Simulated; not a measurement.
# SiC (P6_3mc): In_Si, q = −1

Aim: the structure, spin and electronic states of In_Si in SiC (P6_3mc) with charge −1. The model is a cell of 108 host atoms with 1 Si taken out and 1 In put in.

Method: plane-wave PAW DFT, r2SCAN; relaxation and single points of a defect supercell at fixed charge in a uniform background.

## (1) Set-up

The cell holds 108 atoms: 53 Si, 54 C and 1 In. Cell: a = 9.236 Å, b = 9.236 Å, c = 15.108 Å, α = 90.0°, β = 90.0°, γ = 120.0°. It derives from SiC (space group P6_3mc). Nearest the centre at fractional (0.667, 0.667, 0.500): In101 at 0.00 Å, C71 at 1.89 Å, C107 at 1.89 Å, C59 at 1.89 Å, C104 at 1.89 Å, Si77 at 3.08 Å, Si53 at 3.08 Å, Si5 at 3.08 Å. The cell carries charge −1.

Screening for the image-charge correction: ε∞ = (7.09, 7.09, 7.35), ε0 = (10.43, 10.43, 10.95), computed on the host (DFPT, PBEsol, on the r2SCAN cell), and a cell off the functional's own equilibrium shifts the ionic part.

The cell's shortest repeat is 9.2 Å.

## (2) Geometry, r2SCAN

Random displacements of about 0.05 Å break the site symmetry at the start, so that the relaxation can reach a distorted minimum if there is one. Forces are taken at one point at (¼, ¼, ¼). The cell holds 1 electron more than the neutral one, with a uniform background that keeps it neutral on the whole.

Input file qm1.relax/input.yaml:

```yaml
crystal:
  lattice:
    - [3.07866498, 0.0, 0.0]
    - [-1.53933249, 2.66620208, 0.0]
    - [0.0, 0.0, 15.1078644]
  atoms:
    - { symbol: Si, position: [0.33333333, 0.66666667, 0.8329854] }
    - { symbol: Si, position: [0.66666667, 0.33333333, 0.3329854] }
    - { symbol: Si, position: [0.66666667, 0.33333333, 0.66650102] }
    - { symbol: Si, position: [0.33333333, 0.66666667, 0.16650102] }
    - { symbol: Si, position: [0.0, 0.0, 0.49972248] }
    - { symbol: Si, position: [0.0, 0.0, 0.99972248] }
    - { symbol: C, position: [0.0, 0.0, 0.87436694] }
    - { symbol: C, position: [0.0, 0.0, 0.37436694] }
    - { symbol: C, position: [0.33333333, 0.66666667, 0.70799668] }
    - { symbol: C, position: [0.66666667, 0.33333333, 0.20799668] }
    - { symbol: C, position: [0.66666667, 0.33333333, 0.54152848] }
    - { symbol: C, position: [0.33333333, 0.66666667, 0.04152848] }
  supercell: [3, 3, 1]
  defects: [{ substitution: { at: 100, symbol: In } }]
total_charge: -1
basis:
  ecutwfc: 500
  xc_grid: 2
hamiltonian:
  xc: r2scan
  pseudopotentials: { kind: paw, paw: { folder: soft_1 } }
kpoints:
  mp_grid: { grid: [1, 1, 1], shift: [0.25, 0.25, 0.25] }
scf:
  occupations: { method: fixed }
  max_iter: 100
output:
  forces: true
  charged_corrections:
    epsilon: [7.09, 7.09, 7.35]
    static_epsilon: [10.43, 10.43, 10.95]
relax:
  f_tol: 0.02
  max_steps: 80
  random_displacement: { amplitude: 0.05, seed: 401 }
checkpoint:
  write: "../qm1.relax.run"
  compress: false
  write_wavefunctions: true
  write_every: 100000
```

Started as:

```sh
$ dft run input.yaml --threads 4 --pin off --max-ram 15073MiB --backend cpu --events-out ev --progress --plain --runs-dir out
```

Numbers of over 12 decimals in the logs are rounded to 6 here.

Log:

```text
[... repeated set-up lines and file paths are left out, and long positions are rounded to six places ...]
Engine: dft, aarch64-unknown-linux-gnu
Pseudopotentials: kind: paw
Pseudopotential: Si, paw, valence charge 4, recommended cutoff 500 eV (meta_gga), soft_1/Si.paw
Pseudopotential: C, paw, valence charge 4, recommended cutoff 500 eV (meta_gga), soft_1/C.paw
Pseudopotential: In, paw, valence charge 13, recommended cutoff 500 eV (meta_gga), soft_1/In.paw
Functional definition: r2SCAN
  parameter k0 = 0.174
  parameter k1 = 0.065
  parameter a1 = 4.9479
  exchange = r2scan_x(k0 = k0, k1 = k1, a1 = a1)
  correlation = r2scan_c
Crystal: 108 atoms, lattice volume = 1116.095 Å³
Basis set: ecut = 500 eV, 28399 PW (Γ), exchange–correlation on 144×144×240 points (8 copies of the dense FFT grid, shifted against one another)
Bands: 329, of which v1, the nominal top of the filled ones, is band 221 counted from 1 (220 counted from 0)
Symmetry: 1 space group operations
k-points: 1
Non-local potential: Si, projectors of the file, l = 0: 2, l = 1: 2, l = 2: 1
Non-local potential: C, projectors of the file, l = 0: 2, l = 1: 2, l = 2: 1
Non-local potential: In, projectors of the file, l = 0: 2, l = 1: 2, l = 2: 2, l = 3: 1
PAW form: soft (Blöchl's): semilocal exchange-correlation on the pseudo side does not see the compensation charge
PAW frozen core: Si, regenerated for the run's functional (the file was generated under x = pbe(κ = 0.804, μ = 0.219515), c = pbe(β = 0.066725))
PAW frozen core: C, regenerated for the run's functional (the file was generated under x = pbe(κ = 0.804, μ = 0.219515), c = pbe(β = 0.066725))
PAW frozen core: In, regenerated for the run's functional (the file was generated under x = pbe(κ = 0.804, μ = 0.219515), c = pbe(β = 0.066725))
PAW one-centre angular grid: Si, 302 points (default); XC on 160 Gauss nodes
PAW one-centre angular grid: C, 302 points (default); XC on 219 of its mesh's 2255 points in the sphere
PAW one-centre angular grid: In, 590 points (default); XC on 160 Gauss nodes
Initial density: superposition of atomic densities (chi_scale 0.1, normalization cell, long waves kept (reshape's long-wave potential 0.23 eV rms))
Initial wavefunctions: pseudopotential atomic-orbital guess
Functional: x = r2scan, c = r2scan; τ floored in thin density (d = 2e-4 eV/Å³)
SCF iter   1: F=—  HF=-53146.262663 eV  |F-HF|=—  |Δ(HF+E_count)|=         —  Δρ=1.33e-1  dr2=2.46e2  dr2_τ=2.81e1  ethr=3.10e-3  ⟨swp⟩=5.0  Hψ=1125  notcnv=0  defer=105
preconditioner: auto → Resta (q_TF=auto, 2.338 Å⁻¹)  ε∞=3.8  [insulator: Δε(μ)=4.207 eV  Ē_g=13.858 eV  n_scr=244 (ndim 8)  ℏωp=23.4 eV  f_vac=0.000  ε∞_Penn≈3.8]
SCF iter   2: F=—  HF=-53085.340930 eV  |F-HF|=—  |Δ(HF+E_count)|=    6.09e1  Δρ=4.88e-2  dr2=2.52e1  dr2_τ=2.80e0  ethr=3.10e-3  ⟨swp⟩=3.0  Hψ=688  notcnv=0  defer=103
SCF iter   3: F=—  HF=-53086.835286 eV  |F-HF|=—  |Δ(HF+E_count)|=    1.49e0  Δρ=1.87e-2  dr2=2.57e0  dr2_τ=8.63e-2  ethr=3.10e-3  ⟨swp⟩=2.0  Hψ=503  notcnv=0  defer=104
SCF iter   4: F=—  HF=-53087.335313 eV  |F-HF|=—  |Δ(HF+E_count)|=   5.00e-1  Δρ=1.73e-3  dr2=2.88e-2  dr2_τ=3.57e-3  ethr=5.82e-4  ⟨swp⟩=3.0  Hψ=449  notcnv=0  defer=106
SCF iter   5: F=—  HF=-53087.338351 eV  |F-HF|=—  |Δ(HF+E_count)|=   3.04e-3  Δρ=5.00e-4  dr2=2.95e-3  dr2_τ=2.15e-4  ethr=6.51e-6  ⟨swp⟩=3.0  Hψ=442  notcnv=0  defer=106
SCF iter   6: F=—  HF=-53087.338555 eV  |F-HF|=—  |Δ(HF+E_count)|=   2.04e-4  Δρ=1.32e-4  dr2=2.45e-4  dr2_τ=2.14e-5  ethr=6.67e-7  ⟨swp⟩=2.0  Hψ=494  notcnv=0  defer=106
SCF iter   7: F=—  HF=-53087.338576 eV  |F-HF|=—  |Δ(HF+E_count)|=   2.12e-5  Δρ=3.40e-5  dr2=1.23e-5  dr2_τ=1.28e-6  ethr=5.55e-8  ⟨swp⟩=2.0  Hψ=446  notcnv=0  defer=106
SCF iter   8: F=-53087.338579 eV  HF=-53087.338579 eV  |F-HF|=3.93e-7  |Δ(HF+E_count)|=   2.90e-6  Δρ=9.11e-6  dr2=1.16e-6  dr2_τ=1.15e-7  ethr=2.26e-9  ⟨swp⟩=5.0  Hψ=941  notcnv=0
SCF 1 converged in 8 iterations: F = -53087.338579 eV  dr2 = 1.16e-6
  greatest PAW one-centre occupation: 0.982 electrons in one spin orbital (limit 2), on the In atom at site 100 (counted from 0), in its partial waves of l = 2
relax step   1: F+E_penalty+E_count = -53087.33857855 eV  Δ(F+E_penalty+E_count) = +0.000e0 eV  max|allowed force component| = 8.430e0 eV/Å  Δτ_max = 0.0000 Å  (8 SCF iters, dr2 threshold 1.00e-5 eV, accepted)
[... the SCF cycles and remarks between the steps are left out from here to the last step ...]
relax step   2: F+E_penalty+E_count = -53093.46459821 eV  Δ(F+E_penalty+E_count) = -6.126e0 eV  max|allowed force component| = 1.782e0 eV/Å  Δτ_max = 0.1996 Å  (6 SCF iters, dr2 threshold 1.00e-4 eV, accepted)
relax step   3: F+E_penalty+E_count = -53094.62639091 eV  Δ(F+E_penalty+E_count) = -1.162e0 eV  max|allowed force component| = 2.779e-1 eV/Å  Δτ_max = 0.0734 Å  (5 SCF iters, dr2 threshold 1.00e-4 eV, accepted)
relax step   4: F+E_penalty+E_count = -53094.64643417 eV  Δ(F+E_penalty+E_count) = -2.004e-2 eV  max|allowed force component| = 3.755e-2 eV/Å  Δτ_max = 0.0107 Å  (5 SCF iters, dr2 threshold 4.83e-6 eV, accepted)
SCF iter   1: F=—  HF=-53094.647443 eV  |F-HF|=—  |Δ(HF+E_count)|=         —  Δρ=1.62e-4  dr2=3.11e-4  dr2_τ=2.81e-4  ethr=9.46e-7  ⟨swp⟩=5.0  Hψ=624  notcnv=0  defer=106
SCF iter   2: F=—  HF=-53094.647456 eV  |F-HF|=—  |Δ(HF+E_count)|=   1.32e-5  Δρ=8.49e-5  dr2=7.88e-5  dr2_τ=8.01e-7  ethr=7.03e-8  ⟨swp⟩=2.0  Hψ=462  notcnv=0  defer=106
SCF iter   3: F=—  HF=-53094.646998 eV  |F-HF|=—  |Δ(HF+E_count)|=   4.58e-4  Δρ=1.55e-5  dr2=2.00e-6  dr2_τ=2.40e-7  ethr=1.78e-8  ⟨swp⟩=2.0  Hψ=410  notcnv=0  defer=103
SCF iter   4: F=—  HF=-53094.646999 eV  |F-HF|=—  |Δ(HF+E_count)|=   6.09e-7  Δρ=4.59e-6  dr2=1.76e-7  dr2_τ=1.39e-8  ethr=4.52e-10  ⟨swp⟩=2.0  Hψ=439  notcnv=0  defer=103
SCF iter   5: F=-53094.646999 eV  HF=-53094.646999 eV  |F-HF|=9.01e-9  |Δ(HF+E_count)|=   7.58e-8  Δρ=1.28e-6  dr2=2.04e-8  dr2_τ=3.08e-9  ethr=2.26e-11  ⟨swp⟩=5.0  Hψ=943  notcnv=0
SCF 5 converged in 5 iterations: F = -53094.646999 eV  dr2 = 2.04e-8
relax step   5: F+E_penalty+E_count = -53094.64699917 eV  Δ(F+E_penalty+E_count) = -5.650e-4 eV  max|allowed force component| = 6.002e-3 eV/Å  Δτ_max = 0.0022 Å  (5 SCF iters, accepted)
NSCF: frozen V_eff on 1 k-points
the band table was solved once a step of the walk had ended and its energy, with any forces and stress, was formed, with the checks that follow a solve (1761 applications of the Hamiltonian). They found nothing against the state; [...]
iter 1 solved again at ethr=4.63e-12 eV; its pass at ethr=3.10e-3 eV (dr2=2.05e-8 eV) is discarded
SCF iter   1: F=—  HF=-53094.646999 eV  |F-HF|=—  |Δ(HF+E_count)|=         —  Δρ=1.28e-6  dr2=2.05e-8  dr2_τ=3.08e-9  ethr=4.63e-12  ⟨swp⟩=1.0  Hψ=915  notcnv=0
SCF iter   2: F=-53094.646999 eV  HF=-53094.646999 eV  |F-HF|=1.30e-9  |Δ(HF+E_count)|=   1.53e-9  Δρ=5.18e-7  dr2=2.37e-9  dr2_τ=2.59e-10  ethr=4.63e-12  ⟨swp⟩=4.0  Hψ=768  notcnv=0
SCF 6 converged in 2 iterations: F = -53094.646999 eV  dr2 = 2.37e-9
NSCF: frozen V_eff on 1 k-points
the band table was solved once a step of the walk had ended and its energy, with any forces and stress, was formed, with the checks that follow a solve (1071 applications of the Hamiltonian). They found nothing against the state; [...]
SCF converged after 2 iterations
Free energy (F): -53094.646999 eV
Harris-Foulkes:  -53094.646999 eV  (|F-HF|=1.30e-9)
Internal energy: -53094.646999 eV  (E = F + TS)
E sigma→0 (E₀):  -53094.646999 eV
Fermi energy:    9.676028 eV
--- Per-component energies (eV) ---
  E_band       = 1391.810074
  E_kinetic    = 7424.262018
  E_local      = -6518.411541  (includes V_loc(G=0)·N_el)
  E_nonlocal   = 2692.654690
  E_hartree    = 2358.468839
  E_xc         = -5573.932409
  E_vxc        = -6429.595588  (∫ρ·V_xc dr)
  E_paw        = -37195.509361  (= ΣΔE_a)
  E_vpaw       = -795.468945  (= ΣTr[D̂ρ^β])
  E_aug_tail   = 0.000710  (compensation charges beyond the density's cutoff)
  E_vtau       = 301.431335  (kinetic-family band-sum trace: ∫τ·v_τ [+ j·A + Jᵃ·Aᵃ] dr)
  E_ewald      = -16277.756750
  E_core_change = -4.423194  (= ΣΔE_core)
  E_smearing   = -0.000000  (= −TS)
  E_closure    = 0.000000  (closes the sum)
  E_deformation_potential = -18.228763  (in the stress; not in F)
  Σ components = -53094.646999   (vs F -53094.646999, Δ=0.00e0)
--- Forces (eV/Å), atoms counted from 1 ---
  atom   1  Si     0.00125588    -0.00096156    -0.00335328
  atom   2  Si     0.00361842    -0.00027999    -0.00162358
  [... 2 atoms left out ...]
  atom   5  Si     0.00277907    -0.00237593    -0.00175990
  [... 47 atoms left out ...]
  atom  53  Si     0.00297836     0.00065488     0.00242132
  [... 5 atoms left out ...]
  atom  59  C     -0.00089029     0.00073290    -0.00160028
  [... 5 atoms left out ...]
  atom  65  Si     0.00150238     0.00342402     0.00162498
  [... 5 atoms left out ...]
  atom  71  C     -0.00341374    -0.00032621    -0.00035304
  [... 5 atoms left out ...]
  atom  77  Si    -0.00109490    -0.00037427     0.00008282
  [... 11 atoms left out ...]
  atom  89  Si    -0.00374856    -0.00306503    -0.00393071
  [... 11 atoms left out ...]
  atom 101  In     0.00601495    -0.00308752    -0.00091867
  [... 2 atoms left out ...]
  atom 104  C     -0.00225118     0.00099640    -0.00046794
  [... 2 atoms left out ...]
  atom 107  C     -0.00327343     0.00021753    -0.00171457
  [... 1 atom left out ...]
  max |Σ_I F_I| component: 7.08e-2 eV/Å
--- Charged-cell corrections in eV (Makov–Payne, q = -1.000 e, ε = [10.430, 10.430, 10.950]) ---
  F (periodic)     = -53094.646999  (uncorrected; the corrections below are reported, never added to it)
  E_corr1          = +0.166523  (monopole, q²α_M/2ε̄L, of the cell on which ε is isotropic)
  F Makov-Payne    = -53094.480476  (F + E_corr1; no measured alignment; for a localised charge, not one spread in a band: unchecked)
  no potential alignment in this run, which stands beside a crystal: run the host's input off dft write-host-input, and read the two finished runs by dft place-levels (neither reads a slab, a wire or a sheet, whose cell leaves a vacuum)
--- Band table (eV) ---
  k-point 0: bands = ["-6.3672", "-6.0374", "-5.8945", "-5.8613", [... 321 left out ...] "18.2481", "18.2626", "18.3147", "18.3479"]
--- Relaxed structure (5 steps of the walk, 5 accepted, 0 SCFs on fresh bases) ---
  F+E_penalty+E_count = -53094.64699917 eV   max|allowed force component| = 6.002e-3 eV/Å
  atoms:
    - { symbol: Si, position: [0.111318, 0.221549, 0.832898] }
    - { symbol: Si, position: [0.221524, 0.111348, 0.333465] }
    [... 2 atoms left out ...]
    - { symbol: Si, position: [0.002258, 0.000788, 0.500946] }
    [... 47 atoms left out ...]
    - { symbol: Si, position: [0.332157, 0.330663, 0.500931] }
    [... 5 atoms left out ...]
    - { symbol: C, position: [0.541538, 0.418834, 0.547086] }
    [... 5 atoms left out ...]
    - { symbol: Si, position: [0.332458, 0.669387, 0.501056] }
    [... 5 atoms left out ...]
    - { symbol: C, position: [0.543004, 0.789979, 0.547181] }
    [... 5 atoms left out ...]
    - { symbol: Si, position: [0.663546, 0.000475, 0.501060] }
    [... 11 atoms left out ...]
    - { symbol: Si, position: [0.663194, 0.330469, 0.500997] }
    [... 11 atoms left out ...]
    - { symbol: In, position: [0.666578, 0.666429, 0.499299] }
    [... 2 atoms left out ...]
    - { symbol: C, position: [0.665790, 0.667060, 0.358943] }
    [... 2 atoms left out ...]
    - { symbol: C, position: [0.914158, 0.791457, 0.547120] }
    [... 1 atom left out ...]
```

Elapsed: 3 min, on 4 threads of Arm Neoverse V1, shared host; peak memory 3.1 GiB.

Relaxation path:

| step | energy less that of the first step (eV) | largest force component (eV/Å) |
| --- | --- | --- |
| 1 | 0.0000 | 8.4299 |
| 2 | -6.1260 | 1.7817 |
| 3 | -7.2878 | 0.2779 |
| 4 | -7.3079 | 0.0376 |
| 5 | -7.3084 | 0.0060 |

The atoms that moved most (Å, from the sites as typed, ahead of the random displacement, the mean shift of all atoms taken out):

| atom | dx | dy | dz | length |
| --- | --- | --- | --- | --- |
| C104 | -0.009 | 0.005 | -0.237 | 0.237 |
| C107 | 0.172 | 0.111 | 0.080 | 0.219 |
| C59 | -0.010 | -0.203 | 0.080 | 0.219 |
| C71 | -0.171 | 0.099 | 0.081 | 0.214 |
| Si98 | -0.003 | 0.006 | -0.044 | 0.045 |
| C70 | -0.020 | 0.012 | -0.038 | 0.045 |
| Si50 | -0.007 | 0.000 | -0.044 | 0.045 |
| C106 | 0.015 | 0.013 | -0.040 | 0.044 |

The largest force component ends at 0.0060 eV/Å, within the tolerance of 0.02 eV/Å. The energy fell by 7.31 eV, counted from the randomly displaced start.

Neighbours of In101 at the end:

| atom | distance (Å) |
| --- | --- |
| C71 | 2.105 |
| C59 | 2.108 |
| C107 | 2.108 |
| C104 | 2.121 |
| Si29 | 3.087 |
| Si89 | 3.088 |
| Si5 | 3.094 |
| Si53 | 3.095 |
| Si77 | 3.099 |
| Si65 | 3.100 |
| Si98 | 3.110 |
| Si50 | 3.111 |
| Si62 | 3.116 |
| Si63 | 3.120 |
| Si99 | 3.121 |
| Si51 | 3.122 |

[end of part 1 of 2]

[Logs are printed without paths, hosts, clocks, repeated set-up lines and the standing remarks that a program may print on its own settings, such as how far it seeks lower states.]

[Hosts, paths, dates, database ids (printed as entryN), source tags and the programs' standing remarks are cut or masked in the printed files.]

[A defect's name tells the site on which it was built; relaxed atoms can leave that site.]

[For some hosts the program warned that the k-mesh of the response run may be too coarse for force constants and the static dielectric constant; such warnings are not shown here.]
